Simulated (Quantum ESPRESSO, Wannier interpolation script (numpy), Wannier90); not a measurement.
# Spin Hall response of Y, part 2 of 2

How well does Y turn a charge current into a spin current?

Quantum ESPRESSO and Wannier90; PBE, plane waves, spinors with spin–orbit coupling; Wannier interpolation.

So far. Step 2 (SCF on spinors): The run, held to time reversal, converged; its Fermi energy lies at 9.48 eV on this program's zero.

### Step 7. Check of the interpolation

Level of this step: PBE plane-wave DFT on spinors with spin-orbit coupling, PseudoDojo norm-conserving fully relativistic potentials; Wannier interpolation (Wannier90).

Before any sum the model is held against the path.

Contents of w.win:

```
(the same file with)
geninterp = true
```

Run with:

```
OMP_NUM_THREADS=1 postw90.x w > geninterp.out
```

Log:

```text
[excerpt: banners, tables of k-points and intermediate centres left out]
                                    SYSTEM
                                    ------
                              Lattice Vectors (Ang)
                    a_1     3.647400   0.000000   0.000000
                    a_2    -1.823700   3.158741   0.000000
                    a_3     0.000000   0.000000   5.730600
                   Unit Cell Volume:      66.02334  (Ang^3)
                        Reciprocal-Space Vectors (Ang^-1)
                    b_1     1.722648   0.994571  -0.000000
                    b_2     0.000000   1.989142   0.000000
                    b_3     0.000000  -0.000000   1.096427
 *----------------------------------------------------------------------------*
 |   Site       Fractional Coordinate          Cartesian Coordinate (Ang)     |
 +----------------------------------------------------------------------------+
 | y    1   0.33333   0.66667   0.25000   |   -0.00000   2.10583   1.43265    |
 | y    2   0.66667   0.33333   0.75000   |    1.82370   1.05291   4.29795    |
 *----------------------------------------------------------------------------*
 *-------------------------------- POSTW90 -----------------------------------*
 |  Number of Wannier Functions               :                36             |
 |  Number of electrons per state             :                 1             |
 |  Scissor shift applied to conduction bands :             0.000             |
 |  Number of valence bands                   :       not defined             |
 |  Fermi energy (eV)                         :             0.000             |
 |  Output verbosity (1=low, 5=high)          :                 1             |
 |  Timing Level (1=low, 5=high)              :                 1             |
[... cut ...]
 *----------------------------------------------------------------------------*
 *----------------------------------------------------------------------------*
 *------------------------Generic Band Interpolation--------------------------*
 |  Compute Properties at given k-points      :                 T             |
 |  Calculate band gradients                  :                 F             |
 |  Write data into a single file             :                 T             |
 *----------------------------------------------------------------------------*
 *---------------------------------- K-MESH ----------------------------------*
 +----------------------------------------------------------------------------+
 |                    Distance to Nearest-Neighbour Shells                    |
 |                    ------------------------------------                    |
 |          Shell             Distance (Ang^-1)          Multiplicity         |
 |          -----             -----------------          ------------         |
 +----------------------------------------------------------------------------+
 | The b-vectors are chosen automatically                                     |
 | The following shells are used:                       1,  2                 |
 +----------------------------------------------------------------------------+
 |                        Shell   # Nearest-Neighbours                        |
 |                        -----   --------------------                        |
 |                          1               2                                 |
 |                          2               6                                 |
 +----------------------------------------------------------------------------+
 | Completeness relation is fully satisfied [Eq. (B1), PRB 56, 12847 (1997)]  |
 +----------------------------------------------------------------------------+
 |                  b_k Vectors (Ang^-1) and Weights (Ang^2)                  |
 |                  ----------------------------------------                  |
 |            No.         b_k(x)      b_k(y)      b_k(z)        w_b           |
 |            ---        --------------------------------     --------        |
 +----------------------------------------------------------------------------+
 |                           b_k Directions (Ang^-1)                          |
 |                           -----------------------                          |
 |            No.           x           y           z                         |
 |            ---        --------------------------------                     |
 +----------------------------------------------------------------------------+
 Reading restart information from file w.chk :
 written on   at 22:28:59 ... done
 *---------------------------------------------------------------------------*
 |                      Generic Band Interpolation routines                  |
 *---------------------------------------------------------------------------*
 |                                All done.                                  |
 *---------------------------------------------------------------------------*
 *===========================================================================*
 *===========================================================================*
 All done: postw90 exiting
```

Hardware: 1 MPI rank of Intel Xeon Platinum 8375C at 2.90GHz (Ice Lake), shared host.

Wannier model against the run's bands. Electronic bands along the path, in eV, zero at the Fermi level; # counts the bands kept:

| point | #1 | #2 | #3 | #4 | #5 | #6 | #7 | #8 |
| --- | --- | --- | --- | --- | --- | --- | --- | --- |
| Γ | -4.65 | -4.65 | -1.85 | -1.85 | 0.85 | 0.85 | 1.70 | 1.70 |
| halfway | -3.45 | -3.45 | -0.94 | -0.94 | -0.10 | -0.10 | 0.37 | 0.37 |
| M | -1.66 | -1.66 | -1.18 | -1.18 | -0.82 | -0.82 | -0.12 | -0.12 |
| halfway | -1.28 | -1.28 | -0.78 | -0.78 | -0.76 | -0.76 | -0.28 | -0.28 |
| K | -0.78 | -0.78 | -0.77 | -0.77 | -0.68 | -0.68 | -0.33 | -0.33 |
| halfway | -3.22 | -3.22 | -0.55 | -0.55 | -0.19 | -0.19 | 0.07 | 0.07 |
| Γ | -4.65 | -4.65 | -1.85 | -1.85 | 0.85 | 0.85 | 1.70 | 1.70 |
| halfway | -4.24 | -4.24 | -2.18 | -2.18 | 0.66 | 0.66 | 1.57 | 1.57 |
| A | -3.27 | -3.27 | -3.27 | -3.27 | 0.92 | 0.92 | 0.92 | 0.92 |
| halfway | -2.31 | -2.31 | -2.31 | -2.31 | 0.31 | 0.31 | 0.31 | 0.31 |
| L | -1.65 | -1.65 | -1.65 | -1.65 | 0.07 | 0.07 | 0.07 | 0.07 |

The same for DFT:

| point | #1 | #2 | #3 | #4 | #5 | #6 | #7 | #8 |
| --- | --- | --- | --- | --- | --- | --- | --- | --- |
| Γ | -4.65 | -4.65 | -1.85 | -1.85 | 0.85 | 0.85 | 1.70 | 1.70 |
| M | -1.66 | -1.66 | -1.18 | -1.18 | -0.82 | -0.82 | -0.12 | -0.12 |
| K | -0.70 | -0.70 | -0.69 | -0.69 | -0.63 | -0.63 | -0.46 | -0.46 |
| Γ | -4.65 | -4.65 | -1.85 | -1.85 | 0.85 | 0.85 | 1.70 | 1.70 |
| A | -3.23 | -3.23 | -3.23 | -3.23 | 0.94 | 0.94 | 0.94 | 0.94 |
| L | -1.64 | -1.64 | -1.64 | -1.64 | 0.06 | 0.06 | 0.06 | 0.06 |

Read from the output:

```yaml
miss_along_the_path_near_the_fermi_energy_r_m_s: 0.0454 eV
miss_along_the_path_near_the_fermi_energy_largest: 0.129 eV
```

### Step 8. Berry-phase sums

The spin Berry curvature peaks sharply where spin–orbit coupling splits states near the Fermi energy, so the sum is repeated on finer meshes, and a temperature smooths the occupation step.

A script takes Wannier90's subspace and gauge as they are, with no iterations of its own, and reads the exact spin matrices. Pairs of states closer than 0.02 eV are damped in the spin and orbital sums (the key broadening serves the optics alone). Meshes are rounded to multiples of the Wannier mesh, and the results are averaged over the point group, which imposes its zeros and equalities. 

Contents of berry.in:

```
seed = w
model = wannier90
reduce_mesh = true
fermi_energy = 9.47548
temperature = 300
threads = 4
electrons = 6
meshes = 28 28 21  60 60 45  88 88 66
outer_window = 4.63 36.4
frozen_window = 4.63 12.48
broadening = 0.2
```

Run with:

```
python berry.py berry.in
```

Log:

```text
Wannier interpolation of Berry-phase quantities

 bands 74, functions 36, k-points 48 (4 4 3), neighbours 8
 states in the outer window: 66 to 72; frozen: 14 to 20
 subspace: Omega_I = 48.0916 A^2 [...]; least singular value of the projections 3.39e-02; [...]; share on the trial orbitals 0.9485
 total spread 80.8675 A^2
   n      centre (A)                     spread (A^2)
   1    0.0000    2.1058    1.4327     2.7953
   2    0.0000    2.1058    1.4327     2.7953
   3    0.0000    2.1058    1.4327     3.2942
   4    0.0000    2.1058    1.4327     3.2942
   5    0.0000    2.1301    1.4327     3.0129
   6    0.0000    2.1301    1.4327     3.0129
[...]
sums are averaged over 48 operations of the point group (24 with time reversal)
 Fermi level of the model for 6 electrons at 300 K: 9.4584 eV (-17 meV from the typed one)
 model ready after 9 s

 anomalous Hall conductivity at the Fermi level (S/cm)
   mesh            T = 0: yz          zx          xy    |  T: yz          zx          xy       seconds   points summed
   28   28   21          0.0         0.0         0.0  |         0.0         0.0         0.0      20.2     16464
   60   60   45          0.0         0.0         0.0  |         0.0         0.0         0.0      12.7     10368
   88   88   66          0.0         0.0         0.0  |         0.0         0.0         0.0      35.4     29952
 mesh 28 28 21: spin Hall z:xy x:yz y:zx     174.6      68.0      63.5; orbital    2113.0    2458.8    2422.3; Nernst   0.000   0.000   0.000
 mesh 60 60 45: spin Hall z:xy x:yz y:zx     157.5      67.5      63.0; orbital    2127.8    2459.6    2434.1; Nernst   0.000   0.000   0.000
 mesh 88 88 66: spin Hall z:xy x:yz y:zx     165.3      67.3      63.0; orbital    2127.6    2461.0    2438.6; Nernst   0.000   0.000   0.000
 largest part removed by the averaging on the shifted mesh 28 28 21 (noise of model and mesh): ahc 0, shc 1, ohc 38

 at the Fermi level, T = 300 K: states below 6.000, density of states 3.903 /eV a cell
[...]
plasma energies xx yy zz (eV):    3.176    3.176    4.957
[...]
spin Hall conductivity ((hbar/e) S/cm); rows current, columns field
   x         0.0        0.0        0.0
             0.0        0.0       67.3
             0.0      -63.0        0.0
   y         0.0        0.0      -67.3
             0.0        0.0        0.0
            63.0        0.0        0.0
   z         0.0      165.3        0.0
          -165.3        0.0        0.0
             0.0        0.0        0.0
 orbital (atom-centred) Hall conductivity ((hbar/e) S/cm); rows current, columns field
   x         0.0        0.0        0.0
             0.0        0.0     2461.0
             0.0    -2438.6        0.0
   y         0.0        0.0    -2461.0
             0.0        0.0        0.0
          2438.6        0.0        0.0
   z         0.0     2127.6        0.0
         -2127.6        0.0        0.0
             0.0        0.0        0.0
[...]
done after 77 s
```

Wall time 78 s (4 threads); peak memory 0.32 GiB; 4.8 min of CPU time.

The model follows the run's bands within 1.5 eV of the Fermi energy to 45 meV r.m.s. and 129 meV at worst, inside the 50 and 400 meV that were set as limits.

On the meshes from coarse to fine the spin Hall component z:xy at 300 K reads 175, 158 and 165 (hbar/e) S/cm. The last step changes it by about 5 %.

T = 300 K, mesh [88, 88, 66]. The spin Hall conductivity by shift of the Fermi energy, zero at the neutral filling; values in (hbar/e) S/cm:

| shift of the Fermi energy (eV) | z:xy | x:yz | y:zx |
| --- | --- | --- | --- |
| -1.50 | 42.9 | 23.4 | 16.7 |
| -1.40 | 49.4 | 27.6 | 20.2 |
| -1.35 | 53.5 | 29.7 | 22.2 |
| -1.25 | 64 | 34.1 | 26.8 |
| -1.20 | 71.1 | 36.9 | 29.6 |
| -1.10 | 91.8 | 43.7 | 36.7 |
| -1.00 | 125 | 52.7 | 46.2 |
| -0.95 | 149 | 58.7 | 52.5 |
| -0.85 | 241 | 78.8 | 74.8 |
| -0.75 | 492 | 140 | 149 |
| -0.70 | 602 | 186 | 197 |
| -0.60 | 516 | 251 | 252 |
| -0.55 | 427 | 289 | 284 |
| -0.45 | 221 | 306 | 290 |
| -0.35 | 495 | 190 | 185 |
| -0.30 | 532 | 187 | 182 |
| -0.20 | 322 | 210 | 191 |
| -0.10 | 203 | 104 | 94.5 |
| -0.05 | 178 | 79.6 | 73.6 |
| 0.00 | 165 | 67.3 | 63 |
| 0.05 | 162 | 61.5 | 57.9 |
| 0.10 | 160 | 58.6 | 57.6 |
| 0.20 | 49.7 | 78.5 | 102 |
| 0.30 | 46.2 | 210 | 229 |
| 0.35 | 42.8 | 187 | 189 |
| 0.45 | -29.6 | 56.9 | 64.1 |
| 0.55 | -51.1 | 8.6 | 30.7 |
| 0.60 | -54.8 | -3.4 | 24.6 |
| 0.70 | -53.3 | -25.7 | 20.4 |
| 0.75 | -51.1 | -41.1 | 23.3 |
| 0.85 | -39.2 | -71.9 | 39.1 |
| 0.95 | -39.4 | -82 | 61.4 |
| 1.00 | -3 | -80.7 | 59.5 |
| 1.10 | 43.3 | -80.7 | 21.1 |
| 1.20 | -52.2 | -91.6 | -30.3 |
| 1.25 | -98.9 | -106 | -56.9 |
| 1.35 | -148 | -151 | -120 |
| 1.40 | -167 | -174 | -154 |
| 1.50 | -250 | -211 | -219 |

### Step 9. Spin Hall conductivity by postw90

postw90 gives one component by its own formula, as a check of size and sign.

Contents of w.win:

```
(the same file with)
berry = true
berry_task = shc
shc_method = qiao
berry_kmesh = 20 20 15
shc_alpha = 2
shc_beta = 3
shc_gamma = 1
kubo_adpt_smr = false
kubo_smr_fixed_en_width = 0.1
fermi_energy_min = 8.4755
fermi_energy_max = 10.4755
fermi_energy_step = 0.1
```

Run with:

```
OMP_NUM_THREADS=1 mpirun -n 4 postw90.x w > shc.out
```

Log:

```text
[excerpt: banners, tables of k-points and intermediate centres left out]
                                    SYSTEM
                                    ------
                              Lattice Vectors (Ang)
                    a_1     3.647400   0.000000   0.000000
                    a_2    -1.823700   3.158741   0.000000
                    a_3     0.000000   0.000000   5.730600
                   Unit Cell Volume:      66.02334  (Ang^3)
                        Reciprocal-Space Vectors (Ang^-1)
                    b_1     1.722648   0.994571  -0.000000
                    b_2     0.000000   1.989142   0.000000
                    b_3     0.000000  -0.000000   1.096427
 *----------------------------------------------------------------------------*
 |   Site       Fractional Coordinate          Cartesian Coordinate (Ang)     |
 +----------------------------------------------------------------------------+
 | y    1   0.33333   0.66667   0.25000   |   -0.00000   2.10583   1.43265    |
 | y    2   0.66667   0.33333   0.75000   |    1.82370   1.05291   4.29795    |
 *----------------------------------------------------------------------------*
 *-------------------------------- POSTW90 -----------------------------------*
 |  Number of Wannier Functions               :                36             |
 |  Number of electrons per state             :                 1             |
 |  Scissor shift applied to conduction bands :             0.000             |
 |  Number of valence bands                   :       not defined             |
 |  Fermi energy     :      21 steps from    8.476 to   10.476 eV             |
 |  Output verbosity (1=low, 5=high)          :                 1             |
 |  Timing Level (1=low, 5=high)              :                 1             |
[... cut ...]
 +----------------------------------------------------------------------------+
 | Completeness relation is fully satisfied [Eq. (B1), PRB 56, 12847 (1997)]  |
 +----------------------------------------------------------------------------+
 |                  b_k Vectors (Ang^-1) and Weights (Ang^2)                  |
 |                  ----------------------------------------                  |
 |            No.         b_k(x)      b_k(y)      b_k(z)        w_b           |
 |            ---        --------------------------------     --------        |
 +----------------------------------------------------------------------------+
 |                           b_k Directions (Ang^-1)                          |
 |                           -----------------------                          |
 |            No.           x           y           z                         |
 |            ---        --------------------------------                     |
 +----------------------------------------------------------------------------+
 Reading restart information from file w.chk :
 written on   at 22:28:59 ... done
 Reading overlaps from w.mmn in get_AA_R
 Reading spin matrices from w.spn in get_SS_R : Created
 Reading spin matrices from w.spn in get_SHC_R : Created
 Reading overlaps from w.mmn in get_SHC_R
 Properties calculated in module  b e r r y
   * Spin Hall Conductivity
     Qiao's SHC (Phys.Rev.B 98.214402)
     Fermi energy scan
 Calculation started
   k-points       wall      diff
 Interpolation grid: 20 20 15
 Using fixed smearing
       fixed smearing width    0.100 eV
 Output data files related to Spin Hall conductivity:
   * w-shc-fermiscan.dat
 All done: postw90 exiting
```

T = 0 K, mesh [20, 20, 15]. Table of spin Hall conductivity, x:yz by shift of the Fermi energy, zero at the Fermi energy typed for the model:

| shift of the Fermi energy (eV) | spin Hall conductivity, x:yz ((hbar/e) S/cm) |
| --- | --- |
| -1.000 | 52.9 |
| -0.900 | 65.4 |
| -0.800 | 97.8 |
| -0.700 | 141 |
| -0.600 | 207 |
| -0.500 | 220 |
| -0.400 | 194 |
| -0.300 | 140 |
| -0.200 | 122 |
| -0.100 | 81 |
| 0.000 | 66.3 |
| 0.100 | 59.6 |
| 0.200 | 80.2 |
| 0.300 | 107 |
| 0.400 | 90.5 |
| 0.500 | 29.1 |
| 0.600 | 19.6 |
| 0.700 | 15.1 |
| 0.800 | -22.4 |
| 0.900 | -8.5 |
| 1.000 | -19.9 |

The scan is centred on the Fermi energy typed for the model. At zero temperature and on this coarse mesh it is a rough check: at zero shift it gives 66.3, and the dense sum at 300 K gave 67.3 for this component. The two also damp close pairs of states differently (0.1 and 0.02 eV), which matters where spin–orbit splittings are that small.

### Step 10. Size in conductance quanta

The volume an atom is 33.01 Å³, and its cube root, d = 3.21 Å, serves as a length scale. One conductance quantum over that length gives (e²/h)/d = 3.874×10⁻⁵ S / 3.21×10⁻⁸ cm = 1207 S/cm. The computed 165 (ħ/e) × S/cm is 0.14 of that. For a sample with a resistivity of 50 μΩ cm (σ = 2×10⁴ S/cm, a value assumed for the example) the spin Hall angle, θ = (2e/ħ) σ_s/σ, would be 2 × 165/20000 = 1.6 %; authors who leave out the factor 2 quote half of that.

### Step 11. Outcome

```
spin Hall conductivity z:xy (spin:current,field) at 300 K : 165 (hbar/e) S/cm
Wannier functions                                         : 36, miss along the path 45 meV r.m.s. near the Fermi energy
```

The spin Hall conductivity z:xy is 165 (hbar/e) S/cm. Within ±1.0 eV this spin Hall component is largest in size, about 602, with the Fermi energy shifted by -0.70 eV; away from zero shift the mesh wasn't checked. Along the transition series the intrinsic spin Hall conductivity tends to be negative up to about seven s and d electrons an atom and positive beyond, following the sign of L·S. This crystal has 3, and its sign goes against the trend. Only the intrinsic part is computed; wherever there are carriers, scattering adds side-jump and skew parts of either sign.

[Logs and program files are shortened in this print: banners, set-up blocks, solver, clock and traceback lines can be left out without a mark of their own.]

[Logs are printed without paths, hosts, clocks, repeated set-up lines and the standing remarks that a program may print on its own settings, such as how far it seeks lower states.]

[Hosts, paths, dates, database ids (printed as entryN), source tags and the programs' standing remarks are cut or masked in the printed files.]

[Where a cell is said to come from a database of computed structures, the database is the Materials Project.]

[Lattice constants of own cells that a recipe calls measured were typed without a cited source.]

[This study's Quantum ESPRESSO runs used version 7.5.]
